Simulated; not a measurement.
## vanadium_Ca in CaC2 (C2/m), charge −1

One charge state (−1) of a substitutional impurity in CaC2 (C2/m), run in a cell of 48 host atoms with 1 Ca taken out and 1 V put in.

Calculated with an electronic-structure code; plane-wave PAW DFT, r2SCAN; relaxation and single points of a defect supercell at fixed charge in a uniform background.

### 1. The starting structure

The cell holds 48 atoms: 15 Ca, 1 V and 32 C. Cell: a = 12.318 Å, b = 9.470 Å, c = 12.318 Å, α = 98.9°, β = 143.8°, γ = 95.5°. It derives from CaC2 (space group C2/m). Nearest the centre at fractional (0.627, 0.525, 0.398): V6 at 0.00 Å, C45 at 2.56 Å, C23 at 2.60 Å, C19 at 2.60 Å, C44 at 2.71 Å, C48 at 2.71 Å, C27 at 2.75 Å, C22 at 2.78 Å. The cell carries charge −1.

Screening for the image-charge correction: ε∞ = principal values (3.70, 4.21, 4.34), ε0 = principal values (8.41, 9.15, 10.14), from a response run on this crystal (DFPT, PBEsol) at that run's own cell.

The cell's shortest repeat is 7.6 Å.

Spin is on, and the cell's moment is fixed at 2 μB.

### 2. Relaxation, r2SCAN

Each atom starts 0.08 Å or so off its site in a random direction: a symmetric start keeps its symmetry, and would miss off-centre moves and Jahn–Teller distortions. Forces are taken at the zone centre alone. The cell holds 1 electron more than the neutral one, with a uniform background that keeps it neutral on the whole. The moment is locked at 2 μB to get this spin state; other moments, where tried, are runs of their own.

qm1_M2.relax_smeared/input.yaml reads:

```yaml
crystal:
  lattice:
    - [-9.32781362, 3.82400984, 7.07867498]
    - [4.99583737, -3.82400984, 7.07762344]
    - [9.32781362, 3.82400984, -7.07867498]
  atoms:
    - { symbol: Ca, position: [0.12671303, 0.02516184, 0.39844882] }
    - { symbol: Ca, position: [0.12671303, 0.52516184, 0.89844882] }
    - { symbol: Ca, position: [0.37671303, 0.27516184, 0.89844882] }
    - { symbol: Ca, position: [0.37671303, 0.77516184, 0.39844882] }
    - { symbol: Ca, position: [0.62671303, 0.02516184, 0.89844882] }
    - { symbol: V, position: [0.62671303, 0.52516184, 0.39844882], spin: 2.0 }
    - { symbol: Ca, position: [0.87671303, 0.27516184, 0.39844882] }
    - { symbol: Ca, position: [0.87671303, 0.77516184, 0.89844882] }
    - { symbol: Ca, position: [0.12328697, 0.22483816, 0.10155118] }
    - { symbol: Ca, position: [0.12328697, 0.72483816, 0.60155118] }
    - { symbol: Ca, position: [0.37328697, 0.47483816, 0.60155118] }
    - { symbol: Ca, position: [0.37328697, 0.97483816, 0.10155118] }
    - { symbol: Ca, position: [0.62328697, 0.22483816, 0.60155118] }
    - { symbol: Ca, position: [0.62328697, 0.72483816, 0.10155118] }
    - { symbol: Ca, position: [0.87328697, 0.47483816, 0.10155118] }
    - { symbol: Ca, position: [0.87328697, 0.97483816, 0.60155118] }
    - { symbol: C, position: [0.03211704, 0.07170391, 0.53958688] }
    - { symbol: C, position: [0.03211704, 0.57170391, 0.03958688] }
    - { symbol: C, position: [0.28211704, 0.32170391, 0.03958688] }
    - { symbol: C, position: [0.28211704, 0.82170391, 0.53958688] }
    - { symbol: C, position: [0.53211704, 0.07170391, 0.03958688] }
    - { symbol: C, position: [0.53211704, 0.57170391, 0.53958688] }
    - { symbol: C, position: [0.78211704, 0.32170391, 0.53958688] }
    - { symbol: C, position: [0.78211704, 0.82170391, 0.03958688] }
    - { symbol: C, position: [0.21788296, 0.17829609, 0.96041312] }
    - { symbol: C, position: [0.21788296, 0.67829609, 0.46041312] }
    - { symbol: C, position: [0.46788296, 0.42829609, 0.46041312] }
    - { symbol: C, position: [0.46788296, 0.92829609, 0.96041312] }
    - { symbol: C, position: [0.71788296, 0.17829609, 0.46041312] }
    - { symbol: C, position: [0.71788296, 0.67829609, 0.96041312] }
    - { symbol: C, position: [0.96788296, 0.42829609, 0.96041312] }
    - { symbol: C, position: [0.96788296, 0.92829609, 0.46041312] }
    - { symbol: C, position: [0.02911386, 0.25509766, 0.22598379] }
    - { symbol: C, position: [0.02911386, 0.75509766, 0.72598379] }
    - { symbol: C, position: [0.27911386, 0.00509766, 0.22598379] }
    - { symbol: C, position: [0.27911386, 0.50509766, 0.72598379] }
    - { symbol: C, position: [0.52911386, 0.25509766, 0.72598379] }
    - { symbol: C, position: [0.52911386, 0.75509766, 0.22598379] }
    - { symbol: C, position: [0.77911386, 0.00509766, 0.72598379] }
    - { symbol: C, position: [0.77911386, 0.50509766, 0.22598379] }
    - { symbol: C, position: [0.22088614, 0.49490234, 0.77401621] }
    - { symbol: C, position: [0.22088614, 0.99490234, 0.27401621] }
    - { symbol: C, position: [0.47088614, 0.24490234, 0.77401621] }
    - { symbol: C, position: [0.47088614, 0.74490234, 0.27401621] }
    - { symbol: C, position: [0.72088614, 0.49490234, 0.27401621] }
    - { symbol: C, position: [0.72088614, 0.99490234, 0.77401621] }
    - { symbol: C, position: [0.97088614, 0.24490234, 0.27401621] }
    - { symbol: C, position: [0.97088614, 0.74490234, 0.77401621] }
  host:
    repeats: [1, 1, 1]
    atoms:
      - { symbol: Ca, position: [0.12671303, 0.02516184, 0.39844882] }
      - { symbol: Ca, position: [0.12671303, 0.52516184, 0.89844882] }
      # ... 46 more atoms of the perfect host
total_charge: -1
basis:
  ecutwfc: 500
  xc_grid: 2
hamiltonian:
  xc: r2scan
kpoints:
  mp_grid: { grid: [1, 1, 1] }
magnetization:
  spin_polarized: true
  initial_magnetization: 2
  spin_locking: { lock_magnetization: hard }
scf:
  occupations: { method: fermi_dirac, width: 0.01 }
  max_iter: 60
output:
  forces: true
  charged_corrections:
    epsilon: [[4.32, 0.0, -0.05], [0.0, 3.7, 0.0], [-0.05, 0.0, 4.23]]
    static_epsilon: [[8.89, 0.0, 0.78], [0.0, 9.15, 0.0], [0.78, 0.0, 9.66]]
    defect_position: [0.626713, 0.525162, 0.398449]
relax:
  f_tol: 0.01
  max_steps: 80
  random_displacement: { amplitude: 0.08, seed: 8 }
checkpoint:
  write: "../qm1_M2.relax_smeared.run"
  compress: false
  write_wavefunctions: true
  write_every: 100000
```

Launch:

```bash
$ dft run input.yaml --threads 4 --pin off --max-ram 7536MiB --backend cpu --events-out ev --progress --plain --runs-dir out
```

Numbers of over 12 decimals in the logs are rounded to 6 here.

Output:

```text
[... repeated set-up lines and file paths are left out, and long positions are rounded to six places ...]
Warning: This run holds its total moment fixed (magnetization.spin_locking.lock_magnetization: hard) and mixes its density by anderson or broyden (scf.mixing.algorithm, typed or taken by auto). [...]
Engine: dft, x86_64-unknown-linux-gnu
Pseudopotentials: kind: paw
Pseudopotential: Ca, paw, valence charge 10, recommended cutoff 500 eV (meta_gga), Ca.paw
Pseudopotential: V, paw, valence charge 13, recommended cutoff 500 eV (meta_gga), V.paw
Pseudopotential: C, paw, valence charge 4, recommended cutoff 500 eV (meta_gga), C.paw
Functional definition: r2SCAN
  parameter k0 = 0.174
  parameter k1 = 0.065
  parameter a1 = 4.9479
  exchange = r2scan_x(k0 = k0, k1 = k1, a1 = a1)
  correlation = r2scan_c
Crystal: 48 atoms, lattice volume = 775.377 Å³
Basis set: ecut = 500 eV, 19671 PW (Γ), exchange–correlation on 180×144×180 points (8 copies of the dense FFT grid, shifted against one another)
Bands: 195, of which v1, the nominal top of the filled ones, is band 146 counted from 1 (145 counted from 0)
Symmetry: 1 space group operations
k-points: 1
Non-local potential: Ca, projectors of the file, l = 0: 3, l = 1: 2, l = 2: 2
Non-local potential: V, projectors of the file, l = 0: 3, l = 1: 2, l = 2: 3, l = 3: 1
Non-local potential: C, projectors of the file, l = 0: 2, l = 1: 2, l = 2: 1
PAW form: soft (Blöchl's): semilocal exchange-correlation on the pseudo side does not see the compensation charge
PAW frozen core: Ca, regenerated for the run's functional (the file was generated under x = pbe(κ = 0.804, μ = 0.219515), c = pbe(β = 0.066725))
PAW frozen core: V, regenerated for the run's functional (the file was generated under x = pbe(κ = 0.804, μ = 0.219515), c = pbe(β = 0.066725))
PAW frozen core: C, regenerated for the run's functional (the file was generated under x = pbe(κ = 0.804, μ = 0.219515), c = pbe(β = 0.066725))
PAW one-centre angular grid: Ca, 302 points (default); XC on 160 Gauss nodes
PAW one-centre angular grid: V, 590 points (default); XC on 160 Gauss nodes
PAW one-centre angular grid: C, 302 points (default); XC on 239 of its mesh's 2573 points in the sphere
Initial density: superposition of atomic densities (chi_scale 0.1, normalization cell, long waves kept (reshape's long-wave potential 0.23 eV rms))
Starting moments: Σ|m| = 2 μB on 1 of 48 sites
Initial wavefunctions: pseudopotential atomic-orbital guess
Functional: x = r2scan, c = r2scan; τ floored in thin density (d = 2e-4 eV/Å³)
SCF iter   1: F=—  HF=-38298.229228 eV  |F-HF|=—  |Δ(HF+E_count)|=         —  Δρ=4.28e-2 (↑4.28e-2 ↓4.24e-2)  dr2=6.32e1  dr2_τ=2.42e0  dr2_m=1.24e-1  M=2.000 μB ∫|m|=3.140 μB  β_m=1.00  ethr=3.10e-3  ⟨swp⟩=5.5  Hψ=1513  notcnv=0  defer=63
preconditioner: auto → Resta (q_TF=auto, 2.318 Å⁻¹)  ε∞=5.2  [insulator: Δε(μ)=0.025 eV  Ē_g=7.460 eV  σ=0.010 eV  W_gap=0.55  n_scr=168 (ndim 8)  ℏωp=15.3 eV  f_vac=0.000  D(μ)=34.98/eV (n_scr^D=326)  ε∞_Penn≈5.2]
spin=Collinear: Resta preconditioning applied to the charge; magnetization (m = ρ↑ − ρ↓) channel mixes plain (no charge-response kernel on spin).
SCF iter   2: F=—  HF=-38290.269639 eV  |F-HF|=—  |Δ(HF+E_count)|=    7.96e0  Δρ=2.96e-2 (↑2.96e-2 ↓2.87e-2)  dr2=2.28e1  dr2_τ=1.09e-1  dr2_m=3.63e-1  M=2.000 μB ∫|m|=3.962 μB  β_m=1.00  ethr=3.10e-3  ⟨swp⟩=3.0  Hψ=763  notcnv=0  defer=82  κ⁻¹=1.0e0(r=1)
SCF iter   3: F=—  HF=-38287.041887 eV  |F-HF|=—  |Δ(HF+E_count)|=    3.23e0  Δρ=1.52e-2 (↑1.42e-2 ↓1.52e-2)  dr2=5.41e0  dr2_τ=2.95e-2  dr2_m=4.04e-2  M=2.000 μB ∫|m|=4.211 μB  β_m=1.00  ethr=3.10e-3  ⟨swp⟩=2.5  Hψ=732  notcnv=0  defer=82  κ⁻¹=1.4e-1(r=2)
SCF iter   4: F=—  HF=-38287.208629 eV  |F-HF|=—  |Δ(HF+E_count)|=   1.67e-1  Δρ=6.60e-3 (↑5.94e-3 ↓6.60e-3)  dr2=1.10e0  dr2_τ=8.30e-3  dr2_m=8.09e-3  M=2.000 μB ∫|m|=4.242 μB  β_m=1.00  ethr=1.85e-3  ⟨swp⟩=2.0  Hψ=740  notcnv=0  defer=84  κ⁻¹=2.4e-2(r=3)
SCF iter   5: F=—  HF=-38287.451543 eV  |F-HF|=—  |Δ(HF+E_count)|=   2.43e-1  Δρ=2.98e-3 (↑2.98e-3 ↓2.89e-3)  dr2=2.86e-1  dr2_τ=2.50e-3  dr2_m=2.85e-3  M=2.000 μB ∫|m|=4.240 μB  β_m=1.00  ethr=3.76e-4  ⟨swp⟩=3.0  Hψ=702  notcnv=0  defer=84  κ⁻¹=2.2e-3(r=4)
SCF iter   6: F=—  HF=-38287.476311 eV  |F-HF|=—  |Δ(HF+E_count)|=         —  Δρ=1.22e-3 (↑1.21e-3 ↓1.22e-3)  dr2=4.95e-2  dr2_τ=6.16e-4  dr2_m=3.55e-4  M=2.000 μB ∫|m|=4.273 μB  β_m=1.00  ethr=9.81e-5  ⟨swp⟩=2.5  Hψ=553  notcnv=0  defer=84
Mixer restart at iter 6: flushing history
SCF iter   7: F=—  HF=-38287.482608 eV  |F-HF|=—  |Δ(HF+E_count)|=   6.30e-3  Δρ=8.89e-4 (↑8.67e-4 ↓8.89e-4)  dr2=2.55e-2  dr2_τ=3.07e-4  dr2_m=1.75e-4  M=2.000 μB ∫|m|=4.281 μB  β_m=1.00  ethr=1.70e-5  ⟨swp⟩=2.0  Hψ=550  notcnv=0  defer=84  κ⁻¹=1.0e0(r=1)
SCF iter   8: F=—  HF=-38287.491891 eV  |F-HF|=—  |Δ(HF+E_count)|=   9.28e-3  Δρ=4.84e-4 (↑4.34e-4 ↓4.84e-4)  dr2=1.08e-2  dr2_τ=5.86e-5  dr2_m=7.99e-5  M=2.000 μB ∫|m|=4.305 μB  β_m=1.00  ethr=8.75e-6  ⟨swp⟩=2.0  Hψ=680  notcnv=0  defer=84  κ⁻¹=2.6e-2(r=2)
SCF iter   9: F=—  HF=-38287.493401 eV  |F-HF|=—  |Δ(HF+E_count)|=   1.51e-3  Δρ=3.10e-4 (↑3.10e-4 ↓3.06e-4)  dr2=4.89e-3  dr2_τ=2.93e-5  dr2_m=8.17e-6  M=2.000 μB ∫|m|=4.308 μB  β_m=1.00  ethr=3.70e-6  ⟨swp⟩=2.0  Hψ=522  notcnv=0  defer=84  κ⁻¹=1.8e-2(r=3)
SCF iter  10: F=—  HF=-38287.494692 eV  |F-HF|=—  |Δ(HF+E_count)|=   1.29e-3  Δρ=2.12e-4 (↑1.40e-4 ↓2.12e-4)  dr2=1.23e-3  dr2_τ=8.44e-6  dr2_m=9.68e-5  M=2.000 μB ∫|m|=4.301 μB  β_m=1.00  ethr=1.67e-6  ⟨swp⟩=2.0  Hψ=598  notcnv=0  defer=84  κ⁻¹=6.1e-3(r=4)
SCF iter  11: F=—  HF=-38287.495093 eV  |F-HF|=—  |Δ(HF+E_count)|=   4.01e-4  Δρ=1.35e-4 (↑8.01e-5 ↓1.35e-4)  dr2=4.82e-4  dr2_τ=3.88e-6  dr2_m=2.51e-5  M=2.000 μB ∫|m|=4.295 μB  β_m=1.00  ethr=4.21e-7  ⟨swp⟩=2.0  Hψ=626  notcnv=0  defer=84  κ⁻¹=1.9e-3(r=5)
SCF iter  12: F=—  HF=-38287.495173 eV  |F-HF|=—  |Δ(HF+E_count)|=   8.01e-5  Δρ=5.07e-5 (↑4.56e-5 ↓5.07e-5)  dr2=6.12e-5  dr2_τ=9.46e-7  dr2_m=7.88e-7  M=2.000 μB ∫|m|=4.293 μB  β_m=1.00  ethr=1.65e-7  ⟨swp⟩=2.0  Hψ=675  notcnv=0  defer=84  κ⁻¹=6.4e-4(r=6)
SCF iter  13: F=—  HF=-38287.495169 eV  |F-HF|=—  |Δ(HF+E_count)|=   4.31e-6  Δρ=2.66e-5 (↑2.66e-5 ↓2.39e-5)  dr2=1.32e-5  dr2_τ=2.32e-7  dr2_m=2.60e-7  M=2.000 μB ∫|m|=4.293 μB  β_m=1.00  ethr=2.10e-8  ⟨swp⟩=4.5  Hψ=727  notcnv=0  defer=83  κ⁻¹=2.5e-4(r=7)
SCF iter  14: F=—  HF=-38287.495191 eV  |F-HF|=—  |Δ(HF+E_count)|=   2.24e-5  Δρ=1.16e-5 (↑1.16e-5 ↓1.05e-5)  dr2=3.13e-6  dr2_τ=3.49e-8  dr2_m=6.67e-8  M=2.000 μB ∫|m|=4.293 μB  β_m=1.00  ethr=4.53e-9  ⟨swp⟩=2.0  Hψ=682  notcnv=0  defer=83  κ⁻¹=2.3e-5(r=8)
[...]
relax step  12: F+E_penalty+E_count = -38292.98716425 eV  Δ(F+E_penalty+E_count) = -3.714e-3 eV  max|allowed force component| = 4.068e-2 eV/Å  Δτ_max = 0.0500 Å  (12 SCF iters, accepted)
relax step  13: F+E_penalty+E_count = -38292.98763549 eV  Δ(F+E_penalty+E_count) = -4.712e-4 eV  max|allowed force component| = 1.039e-1 eV/Å  Δτ_max = 0.0383 Å  (10 SCF iters, dr2 threshold 1.03e-7 eV, accepted)
relax step  14: F+E_penalty+E_count = -38292.98819956 eV  Δ(F+E_penalty+E_count) = -5.641e-4 eV  max|allowed force component| = 4.969e-2 eV/Å  Δτ_max = 0.0042 Å  (5 SCF iters, dr2 threshold 9.85e-6 eV, accepted)
relax step  15: F+E_penalty+E_count = -38292.98838890 eV  Δ(F+E_penalty+E_count) = -1.893e-4 eV  max|allowed force component| = 4.691e-3 eV/Å  Δτ_max = 0.0032 Å  (7 SCF iters, dr2 threshold 5.64e-7 eV, accepted)
iter 1 solved again at ethr=3.76e-11 eV; its pass at ethr=3.10e-3 eV (dr2=1.10e-7 eV) is discarded
SCF iter   1: F=—  HF=-38292.988389 eV  |F-HF|=—  |Δ(HF+E_count)|=         —  Δρ=1.98e-6 (↑1.98e-6 ↓1.91e-6)  dr2=1.21e-7  dr2_τ=7.60e-10  dr2_m=5.75e-10  M=2.000 μB ∫|m|=3.167 μB  β_m=1.00  ethr=3.76e-11  ⟨swp⟩=2.0  Hψ=1232  notcnv=0  defer=86
SCF iter   2: F=—  HF=-38292.988389 eV  |F-HF|=—  |Δ(HF+E_count)|=   6.06e-9  Δρ=1.46e-6 (↑1.46e-6 ↓1.43e-6)  dr2=6.01e-8  dr2_τ=4.85e-10  dr2_m=1.94e-10  M=2.000 μB ∫|m|=3.167 μB  β_m=1.00  ethr=3.76e-11  ⟨swp⟩=2.0  Hψ=537  notcnv=0  defer=86  κ⁻¹=1.0e0(r=1)
SCF iter   3: F=-38292.988389 eV  HF=-38292.988389 eV  |F-HF|=2.35e-8  |Δ(HF+E_count)|=   2.62e-8  Δρ=1.20e-6 (↑1.20e-6 ↓7.12e-7)  dr2=4.64e-8  dr2_τ=2.96e-10  dr2_m=1.07e-9  M=2.000 μB ∫|m|=3.167 μB  ethr=2.06e-11  ⟨swp⟩=2.0  Hψ=1080  notcnv=0
SCF 16 converged in 3 iterations: F = -38292.988389 eV  dr2 = 4.64e-8
relax step  16: F+E_penalty+E_count = -38292.98838919 eV  Δ(F+E_penalty+E_count) = -2.834e-7 eV  max|allowed force component| = 4.838e-3 eV/Å  Δτ_max = 0.0000 Å  (3 SCF iters, accepted)
NSCF: frozen V_eff on 1 k-points
the band table was solved once a step of the walk had ended and its energy, with any forces and stress, was formed, with the checks that follow a solve (1874 applications of the Hamiltonian). They found nothing against the state; [...]
iter 1 solved again at ethr=5.13e-12 eV; its pass at ethr=3.10e-3 eV (dr2=1.50e-8 eV) is discarded
SCF iter   1: F=—  HF=-38292.988389 eV  |F-HF|=—  |Δ(HF+E_count)|=         —  Δρ=6.89e-7 (↑6.89e-7 ↓6.44e-7)  dr2=1.60e-8  dr2_τ=2.19e-10  dr2_m=1.78e-10  M=2.000 μB ∫|m|=3.167 μB  β_m=1.00  ethr=5.13e-12  ⟨swp⟩=2.0  Hψ=1197  notcnv=0
SCF iter   2: F=-38292.988389 eV  HF=-38292.988389 eV  |F-HF|=8.61e-9  |Δ(HF+E_count)|=   4.90e-9  Δρ=7.41e-7 (↑7.41e-7 ↓5.69e-7)  dr2=2.22e-8  dr2_τ=7.68e-11  dr2_m=1.63e-10  M=2.000 μB ∫|m|=3.167 μB  ethr=5.13e-12  ⟨swp⟩=1.0  Hψ=897  notcnv=0
SCF 17 converged in 2 iterations: F = -38292.988389 eV  dr2 = 2.22e-8
NSCF: frozen V_eff on 1 k-points
the band table was solved once a step of the walk had ended and its energy, with any forces and stress, was formed, with the checks that follow a solve (1375 applications of the Hamiltonian). They found nothing against the state; [...]
SCF converged after 2 iterations
Stability not checked: this state was not tested for a lower state beside it, because the mixer in use, unlike msr1, does not test its closes by its own steps (another_mixer; see scf.mixing.algorithm and scf.lower_state_search)
Magnetization: 2.0000 μB (147.0000 up, 145.0000 down)
Absolute magnetization: 3.1738 μB (∫|ρ↑−ρ↓|, with the PAW one-centre terms)
Spin contamination: 0.2315 ħ² per cell (⟨S²⟩ above its minimum at these occupations)
Per-site moments (μB) at R_I (Å): [(-0.00343545, 1.056163), (-0.012631, 1.062353), (0.00103628, 1.067258), [... 45 left out ...]
Free energy (F): -38292.988389 eV
Harris-Foulkes:  -38292.988389 eV  (|F-HF|=8.61e-9)
Internal energy: -38292.988389 eV  (E = F + TS)
E sigma→0 (E₀):  -38292.988389 eV
Fermi energy:    7.124739 (↑ 6.786081, ↓ 7.124739) eV
--- Per-component energies (eV) ---
  E_band       = -2811.227979
  E_kinetic    = 7273.762131
  E_local      = -16544.316611  (includes V_loc(G=0)·N_el)
  E_nonlocal   = 1789.505179
  E_hartree    = 5423.297768
  E_xc         = -3673.989145
  E_vxc        = -5156.756388  (∫ρ·V_xc dr)
  E_paw        = -17294.133544  (= ΣΔE_a)
  E_vpaw       = -1322.132668  (= ΣTr[D̂ρ^β])
  E_aug_tail   = 0.000230  (compensation charges beyond the density's cutoff)
  E_vtau       = 302.109092  (kinetic-family band-sum trace: ∫τ·v_τ [+ j·A + Jᵃ·Aᵃ] dr)
  E_ewald      = -15262.745877
  E_core_change = -4.368520  (= ΣΔE_core)
  E_smearing   = -0.000000  (= −TS)
  E_closure    = -0.000000  (closes the sum)
  E_deformation_potential = -13.909617  (in the stress; not in F)
  Σ components = -38292.988389   (vs F -38292.988389, Δ=0.00e0)
--- Forces (eV/Å), atoms counted from 1 ---
  atom   1  Ca     0.00005807     0.00005658    -0.00078193
  atom   2  Ca     0.00060890     0.00014762    -0.00086363
  [... 3 atoms left out ...]
  atom   6  V     -0.00013243     0.00073526     0.00260813
  [... 12 atoms left out ...]
  atom  19  C     -0.00003188    -0.00016161    -0.00084445
  [... 2 atoms left out ...]
  atom  22  C     -0.00233862    -0.00019507    -0.00490724
  atom  23  C      0.00035889    -0.00001122    -0.00033425
  [... 3 atoms left out ...]
  atom  27  C      0.00384163    -0.00026644     0.00200920
  [... 6 atoms left out ...]
  atom  34  C     -0.00008156     0.00072178     0.00202934
  [... 3 atoms left out ...]
  atom  38  C     -0.00006253    -0.00025745     0.00181978
  [... 5 atoms left out ...]
  atom  44  C     -0.00018124     0.00059866    -0.00251323
  atom  45  C     -0.00168152    -0.00037870     0.00053656
  [... 2 atoms left out ...]
  atom  48  C     -0.00034965    -0.00030065    -0.00256013
  max |Σ_I F_I| component: 5.82e-3 eV/Å
--- Charged-cell corrections in eV (Makov–Payne, q = -1.000 e, ε = [[8.890, 0.000, 0.780], [0.000, 9.150, 0.000], [0.780, 0.000, 9.660]]) ---
  F (periodic)     = -38292.988389  (uncorrected; the corrections below are reported, never added to it)
  E_corr1          = +0.225504  (monopole, q²α_M/2ε̄L, of the cell on which ε is isotropic)
  F Makov-Payne    = -38292.762886  (F + E_corr1; no measured alignment; for a localised charge, not one spread in a band: unchecked)
  no potential alignment in this run, which stands beside a crystal: run the host's input off dft write-host-input, and read the two finished runs by dft place-levels (neither reads a slab, a wire or a sheet, whose cell leaves a vacuum)
--- Band table (eV) ---
  k-point 0 ↑: bands = ["-60.7430", "-36.3386", "-36.1517", "-36.1402", [... 187 left out ...] "11.3864", "11.3906", "11.4064", "11.4275"]
  k-point 0 ↓: bands = ["-58.5206", "-36.3542", "-36.1521", "-36.1402", [... 187 left out ...] "11.3941", "11.4083", "11.4425", "11.4492"]
--- Relaxed structure (16 steps of the walk, 14 accepted, 0 SCFs on fresh bases) ---
  F+E_penalty+E_count = -38292.98838919 eV   max|allowed force component| = 4.838e-3 eV/Å
  atoms:
    - { symbol: Ca, position: [0.129441, 0.024005, 0.395483] }
    - { symbol: Ca, position: [0.107408, 0.488211, 0.881676] }
    [... 3 atoms left out ...]
    - { symbol: V, position: [0.638326, 0.522398, 0.384967] }
    [... 12 atoms left out ...]
    - { symbol: C, position: [0.369898, 0.341435, 0.121825] }
    [... 2 atoms left out ...]
    - { symbol: C, position: [0.531370, 0.563942, 0.533483] }
    - { symbol: C, position: [0.720507, 0.341421, 0.472428] }
    [... 3 atoms left out ...]
    - { symbol: C, position: [0.464547, 0.419798, 0.456195] }
    [... 6 atoms left out ...]
    - { symbol: C, position: [0.011377, 0.769147, 0.713783] }
    [... 3 atoms left out ...]
    - { symbol: C, position: [0.556236, 0.769162, 0.258642] }
    [... 5 atoms left out ...]
    - { symbol: C, position: [0.449775, 0.707631, 0.246133] }
    - { symbol: C, position: [0.724077, 0.517909, 0.294759] }
    [... 2 atoms left out ...]
    - { symbol: C, position: [0.962360, 0.707636, 0.758726] }
```

It took 4.6 min on 4 threads of Intel Xeon Platinum 8488C (Sapphire Rapids), shared host; peak memory 2.1 GiB.

Relaxation path:

| step | energy less that of the first step (eV) | largest force component (eV/Å) |
| --- | --- | --- |
| 1 | 0.0000 | 8.9994 |
| 2 | -4.4407 | 1.3513 |
| 3 | -4.9995 | 1.4641 |
| 4 | -5.2601 | 1.3756 |
| 5 | -5.3992 | 0.6854 |
| 6 | -5.4113 | 0.3978 |
| 7 | -5.4328 | 0.2446 |
| 8 | -5.4688 | 0.2528 |
| 9 | -5.4432 | 0.1923 |
| 10 | -5.4883 | 0.0426 |
| 11 | -5.4849 | 0.1010 |
| 12 | -5.4920 | 0.0407 |
| 13 | -5.4924 | 0.1039 |
| 14 | -5.4930 | 0.0497 |
| 15 | -5.4932 | 0.0047 |
| 16 | -5.4932 | 0.0048 |

Relaxation steps 9, 11 were tried and not accepted.

The atoms that moved most (Å, from the sites as typed, ahead of the random displacement, the mean shift of all atoms taken out):

| atom | dx | dy | dz | length |
| --- | --- | --- | --- | --- |
| C23 | 0.052 | -0.571 | 0.180 | 0.601 |
| C19 | 0.052 | 0.571 | 0.181 | 0.601 |
| C25 | 0.252 | -0.132 | 0.256 | 0.383 |
| C29 | 0.252 | 0.132 | 0.256 | 0.383 |
| C44 | -0.244 | -0.048 | -0.214 | 0.328 |
| C48 | -0.244 | 0.048 | -0.214 | 0.328 |
| Ca2 | -0.155 | 0.000 | -0.278 | 0.318 |
| V6 | -0.242 | 0.000 | 0.160 | 0.290 |

The largest force component ends at 0.0048 eV/Å, within the tolerance of 0.01 eV/Å. The energy fell by 5.49 eV, counted from the randomly displaced start.

Neighbours of V6 at the end:

| atom | distance (Å) |
| --- | --- |
| C45 | 2.059 |
| C19 | 2.065 |
| C23 | 2.066 |
| C48 | 2.587 |
| C44 | 2.587 |
| C34 | 2.818 |
| C38 | 2.819 |
| C22 | 3.001 |
| C27 | 3.033 |

(Continued in part 2 of 2.)

[Logs are printed without paths, hosts, clocks, repeated set-up lines and the standing remarks that a program may print on its own settings, such as how far it seeks lower states.]

[Hosts, paths, dates, database ids (printed as entryN), source tags and the programs' standing remarks are cut or masked in the printed files.]

[A defect's name tells the site on which it was built; relaxed atoms can leave that site.]

[For some hosts the program warned that the k-mesh of the response run may be too coarse for force constants and the static dielectric constant; such warnings are not shown here.]
